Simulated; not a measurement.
# Optical response of a layer of NiS2 (model structure), part 2 of 2

Wanted: the polarisability per area and the absorbance of a NiS2 (model structure) sheet. The structure is a model built here, which may or may not match a known phase.

DFT, PBE+U, plane-wave PAW, default files, scalar-relativistic, independent-particle optical response without local fields.

So far: The starting structure; Relaxation.

## 3. Ground state and bands

The self-consistent density comes first; it also tells whether there is a gap, which decides the occupations and the need for a Drude term.

This step: DFT, PBE+U, plane-wave PAW, default files, scalar-relativistic, ground state.

The cell differs from the one that the last finished run ended in (c 28.647 → 17.360 Å).

input.yaml reads:

```yaml
crystal:
  lattice:
    - [3.3454592692, 0.0, 0.0]
    - [1.6727296346, 2.8972527144, 0.0]
    - [0.0, 0.0, 17.36]
  atoms:
    - { symbol: Ni, position: [0.3333333333, 0.3333333333, 0.5], spin: 1.0 }
    - { symbol: S, position: [0.0, 0.0, 0.567850347] }
    - { symbol: S, position: [0.6666666667, 0.6666666667, 0.432149653] }
magnetization:
  spin_polarized: true
kpoints:
  mp_grid: { grid: [9, 9, 1] }
  band_path:
    path:
      - [0.0, 0.0, 0.0]
      - [0.0, -0.5, 0.0]
      - [0.33333333, -0.33333333, 0.0]
      - [0.0, 0.0, 0.0]
    npoints: 20
scf:
  occupations: { method: fermi_dirac, width: 0.05 }
  n_extra_bands: 8
hamiltonian:
  xc: pbe
  pseudopotentials: { kind: paw }
  hubbard: [{ species: Ni, l: d, u_eff: 6.2 }]
output:
  forces: true
  stress: true
  populations: true
  write_bands: true
```

Started as:

```
$ dft run input.yaml --threads 4 --pin off --max-ram 8192MiB --backend cpu --events-out ev --progress --plain --runs-dir out
```

Numbers of over 12 decimals in the logs are rounded to 6 here.

What it wrote:

```text
[...]
Crystal: 3 atoms, lattice volume = 168.264 Å³
Basis set: ecut = 420 eV, 3347 PW (Γ), exchange–correlation on 48×48×240 points (8 copies of the dense FFT grid, shifted against one another)
Bands: 23, of which v1, the nominal top of the filled ones, is band 15 counted from 1 (14 counted from 0)
Symmetry: 12 space group operations
[...]
k-points: 12 of 81
[...]
Starting moments: Σ|m| = 1 μB on 1 of 3 sites
[...]
SCF iter   1: F=—  HF=-7641.820404 eV  |F-HF|=—  |Δ(HF+E_count)|=         —  Δρ=6.14e-2 (↑1.70e-2 ↓6.14e-2)  dr2=1.02e1  dr2_m=8.70e-1  M=0.121 μB ∫|m|=0.417 μB  β_m=0.30  ethr=3.10e-3  ⟨swp⟩=9.5  Hψ=3537  notcnv=0  defer=8
[...]
SCF iter  23: F=-7641.544038 eV  HF=-7641.544038 eV  |F-HF|=2.75e-9  |Δ(HF+E_count)|=   7.27e-8  Δρ=8.75e-7 (↑7.23e-7 ↓8.75e-7)  dr2=3.04e-9  dr2_m=2.51e-11  M=0.000 μB ∫|m|=0.000 μB  ethr=3.33e-10  ⟨swp⟩=13.1  Hψ=3113  notcnv=0
SCF 1 converged in 23 iterations: F = -7641.544038 eV  dr2 = 3.04e-9
[...]
SCF iter   4: F=—  HF=-7641.544004 eV  |F-HF|=—  |Δ(HF+E_count)|=   6.17e-3  Δρ=6.73e-5 (↑6.73e-5 ↓9.46e-6)  dr2=8.78e-6  dr2_m=1.49e-6  M=0.000 μB ∫|m|=0.062 μB  ethr=3.33e-6  ⟨swp⟩=1.0  Hψ=1402  notcnv=0
an SCF towards Hund's moment on open shells that bore less, with the run's symmetry operations kept, reached no lower state that the run goes on to. This is no proof of a minimum
[...]
SCF iter   5: F=—  HF=-7641.543860 eV  |F-HF|=—  |Δ(HF+E_count)|=   5.03e-3  Δρ=1.49e-4 (↑1.49e-4 ↓7.02e-5)  dr2=2.41e-5  dr2_m=1.66e-5  M=0.001 μB ∫|m|=0.134 μB  ethr=3.33e-6  ⟨swp⟩=1.0  Hψ=1744  notcnv=0
[...]
NSCF: frozen V_eff on 61 k-points
SCF converged after 23 iterations
Magnetization: 0.0000 μB (15.0000 up, 15.0000 down)
Absolute magnetization: 0.0001 μB (∫|ρ↑−ρ↓|, with the PAW one-centre terms)
[...]
Per-site moments (μB) at R_I (Å): [(6.879790619404722e-5, 0.933208), (-2.1727526705638357e-5, 0.933208), (-2.1727526705563777e-5, 0.933208)]
Free energy (F): -7641.544038 eV
[...]
Internal energy: -7641.543382 eV  (E = F + TS)
E sigma→0 (E₀):  -7641.543710 eV
Entropy (-TS):   -0.000656 eV (-0.219 meV/atom)
Fermi energy:    -1.315846 eV
[...]
--- Forces (eV/Å), atoms counted from 1 ---
  atom   1  Ni    -0.00000000     0.00000000     0.00000000
  atom   2  S      0.00000000    -0.00000000     0.00570648
  atom   3  S     -0.00000000     0.00000000    -0.00570648
  max |Σ_I F_I| component: 1.16e-18 eV/Å
--- Stress (GPa, compression-positive) ---
       -0.008174       0.000000       0.000000
        0.000000      -0.008174      -0.000000
        0.000000      -0.000000       0.012943
  P = ⅓ Tr σ = -0.0011 GPa (-0.011 kbar)
--- Band table (eV; the first three rows and the last of 24) ---
  k-point 0 ↑: bands = [... 11 lower, -3.9952, -2.3006, -1.5059, -1.5059, 0.2557, 0.2557, 3.6186, 3.8811, ... 4 higher]
  k-point 1 ↑: bands = [... 11 lower, -4.0774, -2.2148, -2.0251, -1.7304, -0.3227, 0.1948, 3.8577, 4.0926, ... 4 higher]
  k-point 2 ↑: bands = [... 11 lower, -4.4018, -3.2614, -2.3299, -1.9201, -1.0533, 0.1203, 4.4168, 4.6152, ... 4 higher]
  k-point 11 ↓: bands = [... 11 lower, -5.1481, -4.3856, -3.9322, -3.9322, -0.7169, -0.7169, 5.5413, 7.1658, ... 4 higher]
Occupation matrices written to <dir>
--- Löwdin populations: 3 sites ---
  site symbol       q [e]    m [muB]
     0     Ni     17.3515     0.0001
     1      S      6.2097    -0.0000
     2      S      6.2097    -0.0000
  spilling = 0.007633 (of n_electrons = 30.000000)
```

Wall time 13 s (4 threads of Intel Xeon Platinum 8488C (Sapphire Rapids), shared host); peak memory 0.68 GiB; 46 s of CPU time.

The column dr2 measures how far the density is from self-consistency, as an energy; F and HF (Harris–Foulkes) agree once it is small.

Numbers from this step:

| Quantity | Value |
| --- | --- |
| free energy | -7641.5440 eV |
| Fermi energy | -1.316 eV |
| gap by band count | 0.4527 eV |
| electrons | 30 |
| symmetry operations | 12 |
| gap on the path | 0.4527 eV |

There is a gap, 0.45 eV on the path, so no carriers' term is needed. The cell is left with forces up to 0.01 eV/Å after its relaxation.

Both spins together. Electronic bands along the path, in eV, zero at the Fermi level; v1 is the highest filled band, c1 the lowest empty one:

```
  point     v4     v3     v2     v1    c1    c2    c3    c4
      Γ  -0.19  -0.19  -0.19  -0.19  1.57  1.57  1.57  1.57
halfway  -1.20  -1.20  -0.77  -0.77  0.30  0.30  1.43  1.43
      M  -2.46  -2.46  -2.03  -2.03  1.01  1.01  1.40  1.40
halfway  -2.50  -2.50  -2.08  -2.08  0.69  0.69  0.96  0.96
      K  -2.62  -2.62  -2.62  -2.62  0.60  0.60  0.60  0.60
halfway  -2.01  -2.01  -0.70  -0.70  0.61  0.61  0.85  0.85
      Γ  -0.19  -0.19  -0.19  -0.19  1.57  1.57  1.57  1.57
```

## 4. Spectrum

With the density converged, the vertical transitions are summed over the zone.

This step: DFT, PBE+U, plane-wave PAW, default files, scalar-relativistic, independent-particle optical response without local fields.

input.yaml reads:

```yaml
crystal:
  lattice:
    - [3.3454592692, 0.0, 0.0]
    - [1.6727296346, 2.8972527144, 0.0]
    - [0.0, 0.0, 17.36]
  atoms:
    - { symbol: Ni, position: [0.3333333333, 0.3333333333, 0.5] }
    - { symbol: S, position: [0.0, 0.0, 0.567850347] }
    - { symbol: S, position: [0.6666666667, 0.6666666667, 0.432149653] }
kpoints:
  mp_grid: { grid: [9, 9, 1] }
scf:
  occupations: { method: gaussian, width: 0.02 }
hamiltonian:
  xc: pbe
  pseudopotentials: { kind: paw }
  hubbard: [{ species: Ni, l: d, u_eff: 6.2 }]
output:
  optics:
    e_range: [0, 15]
    de: 0.05
    sigma: 0.1
    nscf_kmesh: { grid: [18, 18, 1] }
    bands: { spectra_wanted_up_to: 15 }
```

What it wrote:

```text
[...]
Crystal: 3 atoms, lattice volume = 168.264 Å³
Basis set: ecut = 420 eV, 3347 PW (Γ)
Bands: 19, of which v1, the nominal top of the filled ones, is band 15 counted from 1 (14 counted from 0)
Symmetry: 12 space group operations
[...]
k-points: 12 of 81
[...]
SCF iter   1: F=—  HF=-7642.222340 eV  |F-HF|=—  |Δ(HF+E_count)|=         —  Δρ=7.90e-2  dr2=1.09e1  ethr=3.10e-3  ⟨swp⟩=9.7  Hψ=1477  notcnv=0
[...]
SCF iter  15: F=-7641.543923 eV  HF=-7641.543923 eV  |F-HF|=2.82e-11  |Δ(HF+E_count)|=  1.11e-10  Δρ=6.34e-8  dr2=8.79e-12  ethr=1.00e-12  ⟨swp⟩=3.0  Hψ=887  notcnv=0
SCF 1 converged in 15 iterations: F = -7641.543923 eV  dr2 = 8.79e-12
[...]
output.optics: what the bands over the 50 summed would add to eps1, eps2 and the energy-loss function is held between a lower and an upper bound (9 Lanczos steps). eps1, eps2 and their loss function (loss_summed_bands) are given on every row as the summed bands alone make them. Along an axis, on a row where the two bounds hold the loss function to about 1 % of the greater of itself and 0.5 % of |1/eps|, its cell (loss_completed) is given, with the completed eps1 and eps2 that it is formed of (a cell that is left empty reads nan in the table and null in the record). The two bounds hold it so along every axis on all 301 rows up to 15.000 eV. [rest of the remark cut]
SCF converged after 15 iterations
Free energy (F): -7641.543923 eV
[...]
Internal energy: -7641.543923 eV  (E = F + TS)
E sigma→0 (E₀):  -7641.543923 eV
Fermi energy:    -1.279622 eV
[...]
--- Band table (eV; the first three rows and the last of 12) ---
  k-point 0: bands = [... 11 lower, -3.9952, -2.3002, -1.5053, -1.5053, 0.2561, 0.2561, 3.6174, 3.8836]
  k-point 1: bands = [... 11 lower, -4.0772, -2.2143, -2.0246, -1.7298, -0.3223, 0.1953, 3.8563, 4.0952]
  k-point 2: bands = [... 11 lower, -4.4016, -3.2612, -2.3293, -1.9197, -1.0530, 0.1207, 4.4168, 4.6167]
  k-point 11: bands = [... 11 lower, -5.1481, -4.3850, -3.9321, -3.9321, -0.7167, -0.7167, 5.5416, 7.1663]
Occupation matrices written to <dir>
```

The job ended after 15 s (4 threads; peak memory 1 GiB; 55 s of CPU time).

Read-outs, printed or worked out from the files:

- static polarisability along x: 13.65 Å
- onset (0.5 % absorbance, or the direct gap if higher): 0.8667 eV
- strongest absorbance peak: 1.331 eV
- peak absorbance: 17.70 %
- least direct gap on the mesh: 0.8667 eV
- bands summed: 50
- spectra valid up to: 21.32 eV
- program's estimate of the k-sum error in Im epsilon: 0.12 %
- electrons in the f-sum: 14.38

The absorbance of the free sheet, E ∥ x or y has structure finer than the step of the table below, so its rows give means over 0.5 eV, whole bins alone (the curve runs from 0 to 15 eV). Peaks (eV: height): 1.35: 17.7, 2.75: 10.8, 5.20: 5.91, 7.65: 12.7, 8.35: 11.8, 12.00: 14.0.

Table of absorbance of the free sheet, E ∥ x or y by photon energy; means over each step:

```csv
photon energy (eV),"absorbance of the free sheet, E ∥ x or y (%)"
0.5,0.0761
1.0,9.18
1.5,14.9
2.0,10.5
2.5,9.04
3.0,9.41
3.5,7.29
4.0,3.00
4.5,3.45
5.0,4.99
5.5,5.10
6.0,4.08
6.5,2.28
7.0,2.53
7.5,9.11
8.0,9.15
8.5,10.9
9.0,9.96
9.5,9.67
10.0,9.57
10.5,8.20
11.0,9.43
11.5,12.6
12.0,12.7
12.5,10.1
13.0,9.65
13.5,8.21
14.0,7.62
14.5,6.14
```

Im polarisability per area, E ∥ x or y against photon energy; read off at these points:

```csv
photon energy (eV),"Im polarisability per area, E ∥ x or y (Å)"
0.50,0
1.00,16.7
1.30,26.1
1.50,18.8
2.00,8.83
2.50,5.84
3.00,6.13
3.50,3.87
4.00,0.849
4.50,0.941
5.00,1.34
5.50,1.70
6.00,1.20
6.50,0.645
7.00,0.492
7.50,2.09
7.65,3.00
8.00,1.69
8.50,2.19
9.00,1.94
9.50,1.82
10.00,1.71
10.50,1.28
11.00,1.52
11.50,2.22
12.00,2.15
12.50,1.32
13.00,1.27
13.50,1.02
14.00,0.963
14.50,0.716
15.00,0.678
```

Table of Re polarisability per area, E ∥ x or y by photon energy:

photon energy (eV), Re polarisability per area, E ∥ x or y (Å) and a bar from the least value:
```
      0.0       13.7 #######################
      0.5       16.1 ###########################
      1.0       18.5 ##############################
      1.5       -2.6 ##
      2.0       -3.9 
      2.5       -1.0 ####
      3.0       -2.7 #
      3.5       -2.3 ##
      4.0       -1.4 ###
      4.5       -0.6 ####
      5.0       -0.2 #####
      5.5       -0.6 ####
      6.0       -0.8 ####
      6.5        0.1 #####
      7.0        1.1 #######
      7.5        1.8 ########
      8.0        0.4 ######
      8.5        0.0 #####
      9.0       -0.2 #####
      9.5       -0.2 #####
     10.0       -0.3 #####
     10.5       -0.4 #####
     11.0        0.1 #####
     11.5       -0.4 #####
     12.0       -0.7 ####
     12.5       -0.9 ####
     13.0       -1.2 ####
     13.5       -1.0 ####
     14.0       -1.0 ####
     14.5       -1.0 ####
     15.0       -1.0 ####
```

## 5. Results

```yaml
gap_on_the_path: 0.453 eV
static_polarisability_along_x: 13.7 Å
onset_0p5_absorbance_or_the_direct_gap_if_higher: 0.867 eV
strongest_absorbance_peak: 1.33 eV
peak_absorbance: 17.7 %
```

In words: At this level (PBE+U, independent particles) the NiS2 sheet has a static in-plane polarisability of 13.65 Å and absorbs 8.5 % of green light at normal incidence. Lines 0.1 eV wide carry a tail of absorption under the direct gap, past the threshold already at 0.72 eV. In the base run the highest peak of the absorbance is 17.7 % of normally incident light, at 1.33 eV (E ∥ x, up to 15 eV). Excitons and phonon-assisted transitions are missing, and so are local fields. In the base run ε includes the program's bounded estimate of what the bands above those summed add. The run has no spin polarisation. A start with parallel moments lost them; other magnetic orders weren't tried. In the base run the cell is 17.4 Å high, and the in-plane polarisability is (ε − 1) times that height over 4π; a run in another cell uses its own height.

[Logs are printed without paths, hosts, clocks, repeated set-up lines and the standing remarks that a program may print on its own settings, such as how far it seeks lower states.]

[Hosts, paths, dates, database ids (printed as entryN), source tags and the programs' standing remarks are cut or masked in the printed files.]
